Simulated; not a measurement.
Two G0W0 runs on LiTaO3 (R3c).

```xyz
10
Lattice="2.5770 1.4878 4.5943 -2.5770 1.4878 4.5943 0.0000 -2.9757 4.5943" Properties=species:S:1:pos:R:3 pbc="T T T"
Li    0.0000    0.0000    3.8703
Li    0.0000    0.0000   10.7618
Ta    0.0000    0.0000    0.0124
Ta    0.0000    0.0000    6.9039
O    -0.6299   -1.4430    5.5564
O     1.5647    0.1760    5.5564
O    -0.9348    1.2670    5.5564
O    -1.6422   -0.2208    7.8536
O     0.6299    1.5326    7.8536
O     1.0123   -1.3118    7.8536
```

The cell and positions come from the Crystallography Open Database and are kept as given unless a step says otherwise. Spin-orbit coupling is left out unless a run names it.

The first (start PBE with 20 % screened exact exchange, 4×4×4 mesh, 440 empty bands, screening to 150 eV, PAW set soft_1 files; 1 × NVIDIA H100 80GB HBM3 (shared by 6 runs) with 2 threads of AMD EPYC 7R13 (Zen 3), shared host) gave, on its mesh: starting gap 5.13 eV, G0W0 gap 5.94 eV, RPA ε∞ (mean) 3.95, 94 s.

The second gave: starting gap 6.10 eV, G0W0 gap 6.28 eV, RPA ε∞ (mean) 3.52, 94 s.

**Question.** What was changed in the input? Choose among start, files, mesh, bands and cutoff, frequency model or another key.

Changed: start from PBE with 20 % screened exact exchange to PBE with 35 % screened exact exchange. A jump of this size in the start, with ε∞ moving the other way, marks another functional. Other changes could give like numbers; this is the one that was made.

Limits: not at the basis limit; no spin-orbit coupling.

[Paths, hosts, dates, memory and timing lines, banners, echoed tables and standing remarks are left out of the program output.]

[Logs are printed without paths, hosts, clocks, repeated set-up lines and the standing remarks that a program may print on its own settings, such as how far it seeks lower states.]

[Runs of the session that timed out or met a known fault of the program may be left out.]

[Cells called generated may have been cut or substituted from an entry of the Crystallography Open Database or the Materials Project.]

[Hosts, paths, dates, database ids (printed as entryN), source tags and the programs' standing remarks are cut or masked in the printed files.]
